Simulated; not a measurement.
# MgF2 (P4_2/mnm): Mg_i (4-fold void), q = −1, part 2 of 3

Aim: the structure, spin and electronic states of Mg_i (4-fold void) in MgF2 (P4_2/mnm) with charge −1. The model is a cell of 72 host atoms with 1 Mg put in.

Plane-wave PAW DFT, PBEsol and r2SCAN; relaxation and single points of a defect supercell at fixed charge in a uniform background.

So far: The starting structure; Geometry, PBEsol.

## (2) Geometry, PBEsol (continued)

Level of this step: plane-wave PAW DFT, PBEsol; relaxation of all atoms of a defect supercell at fixed charge in a uniform background; PAW set soft_1.

The steps of the relaxation (22 of 35):

```
step  energy less that of the first step (eV)  largest force component (eV/Å)
   1                                   0.0000                          3.2756
   3                                  -2.9546                          0.3569
   4                                  -3.1680                          0.2206
   6                                  -3.3038                          0.2917
   7                                  -3.4038                          0.2447
   9                                  -3.5064                          0.1404
  11                                  -3.5233                          0.4414
  12                                  -3.5640                          0.1000
  14                                  -3.6103                          0.2906
  16                                  -3.7472                          0.1449
  17                                  -3.7402                          0.3609
  19                                  -3.7653                          0.0602
  20                                  -3.7665                          0.1474
  22                                  -3.7986                          0.0725
  24                                  -3.8302                          0.2801
  25                                  -3.8390                          0.2844
  27                                  -3.8611                          0.1725
  29                                  -3.8912                          0.0269
  30                                  -3.8922                          0.0300
  32                                  -3.8840                          0.2063
  33                                  -3.8935                          0.0144
  35                                  -3.8943                          0.0137
```

Relaxation steps 17, 27, 32 were tried and not accepted.

The atoms that moved most (Å, from the sites as typed, ahead of the random displacement, the mean shift of all atoms taken out):

```
atom      dx      dy      dz  length
 Mg8   0.275  -1.389   0.007   1.416
 F11  -0.087  -1.255   0.121   1.264
Mg73   0.110  -0.724   0.742   1.043
 F30  -0.162  -0.445   0.347   0.587
 F24  -0.092  -0.330  -0.306   0.459
  F6   0.169   0.350  -0.152   0.418
 F12   0.146   0.311   0.114   0.362
  F9   0.197   0.035  -0.022   0.201
```

The largest force component ends at 0.0137 eV/Å, within the tolerance of 0.02 eV/Å. The energy fell by 3.89 eV, counted from the randomly displaced start.

Neighbours of Mg73 at the end:

```
atom  distance (Å)
 F11         1.889
 F40         1.989
 F46         1.995
 F45         2.183
 Mg1         2.822
 Mg7         2.832
Mg26         2.981
 Mg8         2.989
```

## (3) Levels and charges at this geometry

Defect states can disperse in a cell of this size, so the energy is taken again at a 2×2×2 shifted mesh, on the relaxed structure. This run also reports how far each state near the gap is spread, and the spin density at the nuclei.

The sampling is now a 2×2×2 shifted mesh.

Contents of qm1_M1.point/input.yaml:

```yaml
crystal:
  checkpoint: "../qm1_M1.relax.run"
  host: checkpoint
total_charge: -1
basis:
  ecutwfc: 420
  xc_grid: 2
hamiltonian:
  xc: pbesol
  pseudopotentials: { kind: paw, paw: { folder: soft_1 }, xc_functional: pbe }
kpoints:
  mp_grid: { grid: [2, 2, 2], shift: [0.5, 0.5, 0.5] }
magnetization:
  spin_polarized: true
  initial_magnetization: 1
  spin_locking: { lock_magnetization: hard }
scf:
  occupations: { method: fermi_dirac, width: 0.01 }
  max_iter: 60
output:
  forces: true
  eigenvalues: true
  charged_corrections:
    epsilon: [2.03, 2.03, 2.06]
    static_epsilon: [5.73, 5.73, 4.84]
    defect_position: [0.0, 0.25, 0.25]
  eigenstates: { localisation: true }
  populations: true
  efg: {}
checkpoint:
  read: "../qm1_M1.relax.run"
  write: "../qm1_M1.point.run"
  compress: false
  write_wavefunctions: false
  write_every: 100000
```

Started as:

```sh
$ dft run input.yaml --threads 8 --pin off --max-ram 15073MiB --backend cpu --events-out ev --progress --plain --runs-dir out
```

Numbers of over 12 decimals in the logs are rounded to 6 here.

The log of the run:

```text
[...]
crystal.checkpoint: the structure is that of <dir>, a `relax` run, at its step 35: its result, under pbesol at a charge of -1 e; 73 atoms read, 0 with a starting moment; crystal.structure_sha256 for this input is
[...]
Crystal: 73 atoms, lattice volume = 791.292 Å³
Basis set: ecut = 420 eV, 15483 PW (Γ), exchange–correlation on 128×128×128 points (8 copies of the dense FFT grid, shifted against one another)
Bands: 367, of which v1, the nominal top of the filled ones, is band 294 counted from 1 (293 counted from 0)
Symmetry: 1 space group operations
[...]
k-points: 4 of 8 (time reversal used)
[...]
Stability of the state it starts from, as read at its close in the collinear treatment: not read negative (Ritz values of 1 − χ₀K, real part plus size of imaginary part, from 1.0 to 1.5, by its mixing steps under no symmetry); [...]
Starting moments: Σ|m| = 1 μB on 73 of 73 sites; this step starts from the density that it was given
[...]
iter 1 solved again at ethr=3.91e-7 eV; its pass at ethr=3.10e-3 eV (dr2=2.30e-3 eV) is discarded
[...]
SCF iter   8: F=-86327.792879 eV  HF=-86327.792879 eV  |F-HF|=2.33e-10  |Δ(HF+E_count)|=   3.33e-9  Δρ=3.64e-7 (↑3.64e-7 ↓3.51e-7)  dr2=1.68e-9  dr2_m=3.22e-10  M=1.000 μB ∫|m|=1.016 μB  ethr=3.41e-12  ⟨swp⟩=3.0  Hψ=6488  notcnv=0
SCF 1 converged in 8 iterations: F = -86327.792879 eV  dr2 = 1.68e-9
[...]
SCF converged after 8 iterations
[...]
Magnetization: 1.0000 μB (294.0000 up, 293.0000 down)
Absolute magnetization: 1.0164 μB (∫|ρ↑−ρ↓|, with the PAW one-centre terms)
[...]
Per-site moments (μB) at R_I (Å): [(0.00354757, 0.828001), (0.00296012, 0.812855), (0.00173705, 0.812277), [... 70 left out ...]
Free energy (F): -86327.792879 eV
[...]
Internal energy: -86327.792879 eV  (E = F + TS)
E sigma→0 (E₀):  -86327.792879 eV
Fermi energy:    10.046589 (↑ 10.391115, ↓ 9.110662) eV
[...]
--- Forces (eV/Å), atoms counted from 1 ---
  atom   1  Mg     0.02290658     0.00417132    -0.00024115
  atom   2  Mg     0.01040769    -0.00788358    -0.01801674
  [... 2 atoms left out ...]
  atom   5  F     -0.03141167    -0.01575603     0.00924809
  atom   6  F      0.02000671    -0.00608920    -0.00278469
  [... 4 atoms left out ...]
  atom  11  F     -0.03288656     0.00934468    -0.03276757
  [... 14 atoms left out ...]
  atom  26  Mg    -0.01797908    -0.01157307    -0.00550844
  [... 10 atoms left out ...]
  atom  37  Mg    -0.01177642     0.02048864     0.01600851
  [... 2 atoms left out ...]
  atom  40  F      0.02350647    -0.00798265    -0.00990182
  [... 4 atoms left out ...]
  atom  45  F     -0.02294906    -0.02119897    -0.01543730
  atom  46  F     -0.00964667    -0.01524657    -0.01043952
  [... 26 atoms left out ...]
  atom  73  Mg     0.00603049     0.01841486     0.03190024
  max |Σ_I F_I| component: 1.58e-5 eV/Å
--- PAW observables at the nuclei: V_zz in 10²¹ V/m², potentials from the cell's mean, atoms counted from 1 ---
  atom   1  Mg V_zz =    -1.184428   η = 0.5866   by run symmetry: allowed
            electrostatic potential = -1100.893315 V   contact ρ = 7792.530101 e/Å³   contact ρ_s (e/Å³): all electrons +0.153167, valence +0.154668
  [... 6 lines on atoms farther from the defect left out ...]
  atom   5  F  V_zz =    -5.016915   η = 0.4484   by run symmetry: allowed
[...]
atom   6  F  V_zz =    -4.383828   η = 0.3151   by run symmetry: allowed
[...]
atom  11  F  V_zz =    -2.980090   η = 0.9491   by run symmetry: allowed
[...]
atom  26  Mg V_zz =    -0.850863   η = 0.6954   by run symmetry: allowed
[...]
atom  37  Mg V_zz =    +0.904791   η = 0.3900   by run symmetry: allowed
[...]
atom  40  F  V_zz =    -4.628753   η = 0.5852   by run symmetry: allowed
[...]
atom  45  F  V_zz =    -2.540231   η = 0.5272   by run symmetry: allowed
[...]
atom  46  F  V_zz =    -4.581769   η = 0.6583   by run symmetry: allowed
[...]
atom  73  Mg V_zz =    +2.026849   η = 0.9561   by run symmetry: allowed
[...]
F Makov-Payne    = n/a  (the rows are of the electrons' constant alone; dft place-levels tells what screens the charge)
[...]
--- Band table (eV; the first three rows and the last of 8) ---
[...]
[... further k-points left out ...]
--- Löwdin populations: 73 sites ---
  site symbol       q [e]    m [muB]
     0     Mg      8.6143     0.0146
     1     Mg      8.3772     0.0275
  [... 2 atoms left out ...]
     4      F      7.7835     0.0026
     5      F      7.7844     0.0039
  [... 4 atoms left out ...]
    10      F      7.7910     0.0055
  [... 14 atoms left out ...]
    25     Mg      8.4753     0.0222
  [... 10 atoms left out ...]
    36     Mg      8.3862     0.0341
  [... 2 atoms left out ...]
    39      F      7.7873     0.0031
  [... 4 atoms left out ...]
    44      F      7.7746     0.0036
    45      F      7.7880     0.0030
  [... 26 atoms left out ...]
    72     Mg      8.9564     0.0140
  spilling = 0.004936 (of n_electrons = 587.000000)
```

Elapsed: 2.2 min, on 8 threads of Arm Neoverse V1, shared host; peak memory 9.2 GiB.

Under PBEsol at a 2×2×2 shifted mesh the largest force component on this structure is 0.04 eV/Å.

From eigenstates.tsv, first k-point; energies on the run's zero. The participation number counts the atoms that a state is spread over, of 73; bands count from 0.

```
spin  band  energy (eV)  occupation  participation  largest share on  share
down   287        2.209        1.00           21.2               F18   0.09
down   288        2.275        1.00            4.8               F11   0.34
down   289        2.293        1.00           19.5               F11   0.15
down   290        2.451        1.00           11.4               F23   0.15
down   291        2.923        1.00            2.8               F11   0.55
down   292        8.141        1.00            8.4              Mg73   0.26
down   293       10.094        0.00           66.8              Mg73   0.03
down   294       10.836        0.00           49.3               F45   0.05
down   295       10.945        0.00           43.8              Mg73   0.06
down   296       11.487        0.00           49.6               F40   0.05
down   297       11.771        0.00           36.7              Mg73   0.09
  up   288        2.266        1.00            4.8               F11   0.34
  up   289        2.285        1.00           19.9               F11   0.14
  up   290        2.443        1.00           11.5               F23   0.15
  up   291        2.914        1.00            2.9               F11   0.54
  up   292        8.038        1.00            8.3              Mg73   0.26
  up   293       10.014        1.00           66.4              Mg73   0.03
  up   294       10.767        0.00           49.4               F45   0.05
  up   295       10.886        0.00           43.9              Mg73   0.06
  up   296       11.410        0.00           49.6               F40   0.05
  up   297       11.704        0.00           36.7              Mg73   0.09
  up   298       11.934        0.00           53.8               F45   0.04
```

Under PBEsol at the first k-point of a 2×2×2 shifted mesh, the highest filled state is spin up, spread over 66 of 73 atoms, and the lowest empty one, 0.08 eV above it, is spin down, spread over 67 of 73 atoms.

Valence electrons by atom (Löwdin), nearest atoms first, with the excess over far atoms of the same element, which can also hold differences between inequivalent host sites (the log counts sites from 0):

```
atom  distance from the centre (Å)  electrons  excess
Mg73                          1.05      8.956   0.577
 F45                          1.80      7.775  -0.006
 F40                          1.85      7.787   0.007
  F6                          2.26      7.784   0.004
Mg26                          2.38      8.475   0.096
 Mg1                          2.45      8.614   0.235
Mg37                          2.55      8.386   0.007
 F11                          2.69      7.791   0.010
```

The atoms' spheres hold 0.21 of the 1 μB, none over 0.01 μB.

Contact couplings A = (2/3) μ0 ge μB gN μN ρs / (2S h), for each element's most abundant magnetic isotope:

```
atom  isotope  distance from the centre (Å)  contact spin density (e/Å³)  A (MHz)
 F63      19F                          4.06                        0.795    496.0
 F58      19F                          3.53                        0.745    464.2
 F64      19F                          4.10                        0.728    453.8
 F65      19F                          5.05                        0.645    402.2
 F70      19F                          5.19                        0.626    390.5
 F59      19F                          5.48                        0.620    386.8
 F71      19F                          6.28                        0.618    385.2
 F29      19F                          4.19                        0.607    378.6
 F57      19F                          4.56                        0.598    373.0
 F69      19F                          5.49                        0.568    354.4
```

## (4) Single point on the relaxed structure, r2SCAN

r2SCAN on the same structure is run to see how far the result rests on the functional, though not on the errors that semilocal functionals share; the sampling changes too, to one point at (¼, ¼, ¼), so differences hold both changes. This run also reports how far each state near the gap is spread, and the spin density at the nuclei.

The sampling is now one point at (¼, ¼, ¼).

Contents of qm1_M1.r2scan/input.yaml:

```yaml
crystal:
  checkpoint: "../qm1_M1.relax.run"
  host: checkpoint
total_charge: -1
basis:
  ecutwfc: 500
  xc_grid: 2
hamiltonian:
  xc: r2scan
  pseudopotentials: { kind: paw, paw: { folder: soft_1 } }
kpoints:
  mp_grid: { grid: [1, 1, 1], shift: [0.25, 0.25, 0.25] }
magnetization:
  spin_polarized: true
  initial_magnetization: 1
  spin_locking: { lock_magnetization: hard }
scf:
  occupations: { method: fermi_dirac, width: 0.01 }
  max_iter: 60
output:
  forces: true
  eigenvalues: true
  charged_corrections:
    epsilon: [2.03, 2.03, 2.06]
    static_epsilon: [5.73, 5.73, 4.84]
    defect_position: [0.0, 0.25, 0.25]
  eigenstates: { localisation: true }
  populations: true
  efg: {}
checkpoint:
  write: "../qm1_M1.r2scan.run"
  compress: false
  write_wavefunctions: false
  write_every: 100000
```

The log of the run:

```text
[...]
Warning: This run holds its total moment fixed (magnetization.spin_locking.lock_magnetization: hard) and mixes its density by anderson or broyden (scf.mixing.algorithm, typed or taken by auto). [...]
[...]
Crystal: 73 atoms, lattice volume = 791.292 Å³
Basis set: ecut = 500 eV, 20053 PW (Γ), exchange–correlation on 144×144×144 points (8 copies of the dense FFT grid, shifted against one another)
Bands: 367, of which v1, the nominal top of the filled ones, is band 294 counted from 1 (293 counted from 0)
Symmetry: 1 space group operations
[...]
k-points: 1
[...]
Starting moments: Σ|m| = 1 μB on 73 of 73 sites
[...]
atom  45  F  V_zz =    -2.544294   η = 0.4335   by run symmetry: allowed
[...]
atom  46  F  V_zz =    -4.570278   η = 0.6641   by run symmetry: allowed
[...]
atom  73  Mg V_zz =    -2.539968   η = 0.7845   by run symmetry: allowed
[...]
--- Band table (eV) ---
[...]
--- Löwdin populations: 73 sites ---
  site symbol       q [e]    m [muB]
     0     Mg      8.5788     0.0076
     1     Mg      8.3582     0.0379
  [... 2 atoms left out ...]
     4      F      7.8038     0.0027
     5      F      7.8043     0.0034
  [... 4 atoms left out ...]
    10      F      7.8131     0.0055
  [... 14 atoms left out ...]
    25     Mg      8.4312     0.0106
  [... 10 atoms left out ...]
    36     Mg      8.3608     0.0385
  [... 2 atoms left out ...]
    39      F      7.8078     0.0035
  [... 4 atoms left out ...]
    44      F      7.7957     0.0033
    45      F      7.8080     0.0029
  [... 26 atoms left out ...]
    72     Mg      8.9469     0.0115
  spilling = 0.004475 (of n_electrons = 587.000000)
[key lines of the parts left out:]
SCF converged after 16 iterations
Magnetization: 1.0000 μB (294.0000 up, 293.0000 down)
Free energy (F): -87148.985803 eV
Fermi energy:    10.560497 (↑ 10.915930, ↓ 9.448349) eV
```

Wall time 70 s (8 threads); peak memory 3.9 GiB.

Under r2SCAN at one point at (¼, ¼, ¼) the largest force component on this structure is 0.17 eV/Å, so it isn't at rest in these settings.

Under r2SCAN at one point at (¼, ¼, ¼), the highest filled state is spin up, spread over 67 of 73 atoms, and the lowest empty one, 0.07 eV above it, is spin down, spread over 67 of 73 atoms.

The atoms' spheres hold 0.23 of the 1 μB, none over 0.01 μB.

Contact couplings A = (2/3) μ0 ge μB gN μN ρs / (2S h), for each element's most abundant magnetic isotope:

```
atom  isotope  distance from the centre (Å)  contact spin density (e/Å³)  A (MHz)
 F63      19F                          4.06                        0.881    549.3
 F64      19F                          4.10                        0.748    466.6
 F58      19F                          3.53                        0.711    443.0
 F57      19F                          4.56                        0.676    421.7
 F65      19F                          5.05                        0.669    416.9
```

(Continued in part 3 of 3.)

[Logs are printed without paths, hosts, clocks, repeated set-up lines and the standing remarks that a program may print on its own settings, such as how far it seeks lower states.]

[Hosts, paths, dates, database ids (printed as entryN), source tags and the programs' standing remarks are cut or masked in the printed files.]

[A defect's name tells the site on which it was built; relaxed atoms can leave that site.]

[For some hosts the program warned that the k-mesh of the response run may be too coarse for force constants and the static dielectric constant; such warnings are not shown here.]
